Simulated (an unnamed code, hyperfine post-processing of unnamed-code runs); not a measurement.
# Fermi-contact shifts in Li2CoPO4F, part 2 of 2

How far does Co shift the 7Li, 31P and 19F resonances of Li2CoPO4F at 330 K?

DFT, PBEsol+U, plane-wave PAW, default files, collinear spin, scalar-relativistic.

So far. Step 2 (Saturated spin state): Spin density in the bc plane at fractional x = 0.116, with atoms of F and O and Li within 0.2 Å of it.

**3. Reversing single moments**

Above the ordering point the moments are not free: their couplings set the Weiss constant, which scales every shift. Reversing one ion measures these couplings, and shows at once how much of each shift that ion sends.

input.yaml

```yaml
crystal:
  lattice:
    - [5.338332, 0.0, 0.0]
    - [-0.38362, 5.343849, 0.0]
    - [-2.354543, -2.553045, 6.633727]
  atoms:
    - { symbol: Co, position: [0.9971011565, 0.9964136191, 0.5091108845], spin: -2.6 }
    - { symbol: Co, position: [0.006261548, 0.0005174235, 0.0211919949], spin: 2.6 }
    - { symbol: P, position: [0.3508069418, 0.6419576218, 0.7688384705] }
    - { symbol: P, position: [0.6550127673, 0.3621926812, 0.2653302326] }
    - { symbol: F, position: [0.140148709, 0.8800191225, 0.2703645323] }
    - { symbol: F, position: [0.8423486179, 0.131943003, 0.7601427822] }
    - { symbol: O, position: [0.6516975458, 0.7140901817, 0.9050037694] }
    - { symbol: O, position: [0.7012714944, 0.6621306079, 0.396560085] }
    - { symbol: O, position: [0.363020624, 0.2736702909, 0.1069388197] }
    - { symbol: O, position: [0.8425377418, 0.3142361476, 0.1402414087] }
    - { symbol: O, position: [0.1508406334, 0.6750690756, 0.8842694557] }
    - { symbol: O, position: [0.3067366442, 0.3383502813, 0.6429425719] }
    - { symbol: O, position: [0.7054353945, 0.2015843509, 0.4090958535] }
    - { symbol: O, position: [0.3046709945, 0.8293734396, 0.6447342849] }
    - { symbol: Li, position: [0.7864410962, 0.4549061988, 0.6935664741] }
    - { symbol: Li, position: [0.4840761356, 0.929116793, 0.4666125771] }
    - { symbol: Li, position: [0.5235905589, 0.1944807549, 0.8613185396] }
    - { symbol: Li, position: [0.1158833962, 0.5315814067, 0.0951462634] }
magnetization:
  spin_polarized: true
kpoints:
  mp_grid: { grid: [5, 5, 4] }
scf:
  lower_state_search: "off"
  occupations: { method: fermi_dirac, width: 0.02 }
hamiltonian:
  xc: pbesol
  hubbard: [{ species: Co, l: d, u_eff: 3.3 }]
output:
  efg:
    contact_densities: true
    quadrupole_moments_barn: { Co: 0.42, O: -0.02558, Li: -0.0401 }
  forces: false
```

The run is started by

```sh
> dft run input.yaml --threads 4 --pin off --max-ram 16384MiB --backend cpu --events-out ev --progress --plain --runs-dir out
```

The program printed:

```text
[a pick of lines, long numbers rounded; other set-up, energy and force rows are left out]
[...]
atom   1  Co V_zz =    -9.554590   η = 0.9713   by run symmetry: allowed   C_q = -97.0322 MHz
[...]
atom   2  Co V_zz =   +10.185933   η = 0.7487   by run symmetry: allowed   C_q = +103.4438 MHz
[...]
atom   3  P  V_zz =    +1.124786   η = 0.0786   by run symmetry: allowed
[...]
atom   4  P  V_zz =    +0.568844   η = 0.6044   by run symmetry: allowed
[...]
atom   5  F  V_zz =    +5.755077   η = 0.8436   by run symmetry: allowed
[...]
atom   6  F  V_zz =    -4.525354   η = 0.6537   by run symmetry: allowed
[...]
atom   7  O  V_zz =    +9.188604   η = 0.0777   by run symmetry: allowed   C_q = -5.6834 MHz
[...]
atom   8  O  V_zz =    +9.588845   η = 0.2291   by run symmetry: allowed   C_q = -5.9309 MHz
[...]
atom   9  O  V_zz =    +9.524437   η = 0.1346   by run symmetry: allowed   C_q = -5.8911 MHz
[...]
atom  10  O  V_zz =    +9.470817   η = 0.1738   by run symmetry: allowed   C_q = -5.8579 MHz
[...]
atom  11  O  V_zz =    +9.088257   η = 0.1137   by run symmetry: allowed   C_q = -5.6213 MHz
[...]
atom  12  O  V_zz =    +9.043886   η = 0.1316   by run symmetry: allowed   C_q = -5.5938 MHz
[...]
atom  13  O  V_zz =    +9.525885   η = 0.2152   by run symmetry: allowed   C_q = -5.8920 MHz
[...]
atom  14  O  V_zz =    +9.369876   η = 0.0697   by run symmetry: allowed   C_q = -5.7955 MHz
[...]
atom  15  Li V_zz =    -0.164960   η = 0.3634   by run symmetry: allowed   C_q = +0.1599 MHz
[...]
atom  16  Li V_zz =    -0.112033   η = 0.8480   by run symmetry: allowed   C_q = +0.1086 MHz
[...]
atom  17  Li V_zz =    -0.118980   η = 0.8391   by run symmetry: allowed   C_q = +0.1154 MHz
[...]
atom  18  Li V_zz =    +0.182847   η = 0.5046   by run symmetry: allowed   C_q = -0.1773 MHz
[...]
Occupation matrices written to <dir>
```

Elapsed: 65 s, on 4 threads of Intel Xeon Platinum 8559C (Emerald Rapids), shared host; peak memory 1.7 GiB; 4.3 min of CPU time.

The parallel state has -18575.9772 eV at zero smearing. Each flip reverses one ion with all its periodic images. It gives an energy and, by half the change of the contact field, the share of that set of ions in each shift at 330 K (ppm; atoms of one site can get unlike shares):

| atom reversed | energy (eV) | change (meV) | Li(1) | Li(2) | Li(3) | Li(4) | P(1) | P(2) | F(1) |
| --- | --- | --- | --- | --- | --- | --- | --- | --- | --- |
| Co1 | -18575.9900 | -12.8 | -31 | -71 | 76 | 47 | 3240 | 3380 | 9800 |
| Co2 | -18575.9900 | -12.8 | 75 | 82 | -31 | -46 | 3640 | 3690 | 9870 |

In mean-field theory Θ = ΔE (S + 1) / (6 S k_B), as a plain mean over the flips, not weighted by how often each ion occurs: Θ = -41 K. Couplings between an ion and its own images are missing, but in this cell they lie beyond the nearest magnetic neighbours. Θ = 0 is used for the shifts.

**4. Other levels of theory**

Spin transfer to the ligands hangs on how far the functional delocalises the open shell, so other levels show how much the fields depend on it.

Contact fields (T) with all moments parallel; times on 4 threads of Intel Xeon Platinum 8559C (Emerald Rapids), shared host. Each level takes the cutoff that its files ask for.

| level | moment (μB) | time | Li(1) | Li(2) | Li(3) | Li(4) | P(1) | P(2) |
| --- | --- | --- | --- | --- | --- | --- | --- | --- |
| PBEsol +U Co 3.3 eV | 6.00 | 73 s | 0.0131 | 0.00343 | 0.0134 | 2.9e-4 | 2.03 | 2.08 |
| r2SCAN +U Co 1 eV | 6.00 | 2.5 min | 8.7e-4 | -0.00330 | 0.00199 | -0.00789 | 1.98 | 2.07 |
| PBEsol | 6.00 | 50 s | 0.0216 | 0.00638 | 0.0203 | 0.00537 | 2.16 | 2.19 |

**5. Shifts at temperature**

The shift is δ = B · g μB (S + 1) / (3 k_B (T − Θ)) with g = 2; at 330 K and Θ = 0 K one tesla gives 3392 ppm. The anisotropy is a sum over point dipoles on the Co ions, scaled alike; on atoms bound to Co, spin in their own p shell adds an anisotropy that this leaves out.

| site | nucleus | δ_iso (ppm) | with the calculated Θ | reduced anisotropy (ppm) | asymmetry |
| --- | --- | --- | --- | --- | --- |
| Li(1) | 7Li | 44 | 39 | 886 | 0.06 |
| Li(2) | 7Li | 12 | 10 | 1640 | 0.28 |
| Li(3) | 7Li | 45 | 40 | 920 | 0.20 |
| Li(4) | 7Li | 1.0 | 0.9 | 1440 | 0.26 |
| P(1) | 31P | 6880 | 6120 | -330 | 0.21 |
| P(2) | 31P | 7070 | 6290 | -388 | 0.28 |
| F(1) | 19F | 19700 | 17500 | 2510 | 0.54 |
| F(2) | 19F | 15900 | 14100 | 1900 | 0.67 |
| O(1) | 17O | 14600 | 13000 | 1910 | 0.01 |
| O(2) | 17O | 13400 | 11900 | 2060 | 0.03 |
| O(3) | 17O | 13600 | 12100 | 1900 | 0.02 |
| O(4) | 17O | 12100 | 10700 | 2140 | 0.13 |
| O(5) | 17O | 11300 | 10000 | 2070 | 0.15 |
| O(6) | 17O | 13000 | 11500 | 1880 | 0.01 |
| O(7) | 17O | 12600 | 11200 | 1990 | 0.06 |
| O(8) | 17O | 12500 | 11100 | 1980 | 0.14 |

The reduced anisotropy is δ_zz − δ_iso, with zz the principal value farthest from δ_iso. The Weiss constant adds its own doubt: exchange couplings from semilocal functionals with a U can miss even their sign, and a Θ lower by 100 K would lower every shift by 23 %.

7Li MAS at 2.35 T (38.9 MHz), 60 kHz, 330 K; contact and dipolar shift alone, no orbital or quadrupolar part; lines under 1.5 % of the strongest are left out. Lines of the NMR spectrum (strongest = 100):

| position (ppm) | label | intensity |
| --- | --- | --- |
| -1541.9 | Li(4) -1 | 6.4 |
| -1531.2 | Li(2) -1 | 8.2 |
| -1498.6 | Li(1) -1 | 2.4 |
| -1497.5 | Li(3) -1 | 2.6 |
| 1.0 | Li(4) centre | 92 |
| 11.6 | Li(2) centre | 88 |
| 44.3 | Li(1) centre | 100 |
| 45.4 | Li(3) centre | 100 |
| 1543.9 | Li(4) +1 | 5.0 |
| 1554.5 | Li(2) +1 | 6.2 |
| 1587.2 | Li(1) +1 | 2.1 |
| 1588.3 | Li(3) +1 | 2.2 |
| 3097.4 | Li(2) +2 | 1.6 |

**6. Summary of results**

| Property | Result |
| --- | --- |
| spin of Co | 1.50 |
| Weiss constant, mean field (rough, not used) | -41 K |
| 7Li contact shift at 330 K, Θ = 0 K | 44, 12, 45, 1.0 ppm |
| 31P contact shift at 330 K, Θ = 0 K | 6880, 7070 ppm |
| 19F contact shift at 330 K, Θ = 0 K | 19700, 15900 ppm |
| 17O contact shift at 330 K, Θ = 0 K | 14600, 13400, 13600, 12100, 11300, 13000, 12600, 12500 ppm |

In words: At 330 K the Co moments shift 7Li on Li(1) by 44 ppm, 7Li on Li(2) by 12 ppm, 7Li on Li(3) by 45 ppm, 7Li on Li(4) by 1.0 ppm, 31P on P(1) by 6880 ppm and 31P on P(2) by 7070 ppm, scaled with a pure Curie law. No measured Weiss constant is at hand, and the one from single flips is too rough to scale with, so the shifts are given for a pure Curie law; each 30 K of Θ would move them by about 9 %. The calculated Θ of -41 K would multiply them by 0.89. Over the levels shown that keep the moment, the field at Li(1) runs from 8.7e-4 T (r2SCAN +U Co 1 eV) to 0.0216 T (PBEsol); among the sites in the table it changes sign at Li(2) and Li(4). On Li(2) and Li(4) the levels differ even in sign, so neither size nor sign of that shift is settled. 1 further run of this session (trial settings, or flips that did not finish) is not shown. All this holds only well above the ordering temperature and the strongest exchange, neither of which is computed. The orbital (chemical) shift and the pseudocontact shift from g anisotropy are not included. The moment is taken as spin only; Co in this state can carry an orbital part, which raises the real effective moment. For anions bound to the magnetic ion the point-dipole anisotropy lacks the spin in their own p orbitals, and their lines are broad and relax fast. The dipole sum is for a spherical crystallite; bulk susceptibility, which broadens real lines, and quadrupolar couplings are left out.

[Logs are printed without paths, hosts, clocks, repeated set-up lines and the standing remarks that a program may print on its own settings, such as how far it seeks lower states.]

[Hosts, paths, dates, database ids (printed as entryN), source tags and the programs' standing remarks are cut or masked in the printed files.]
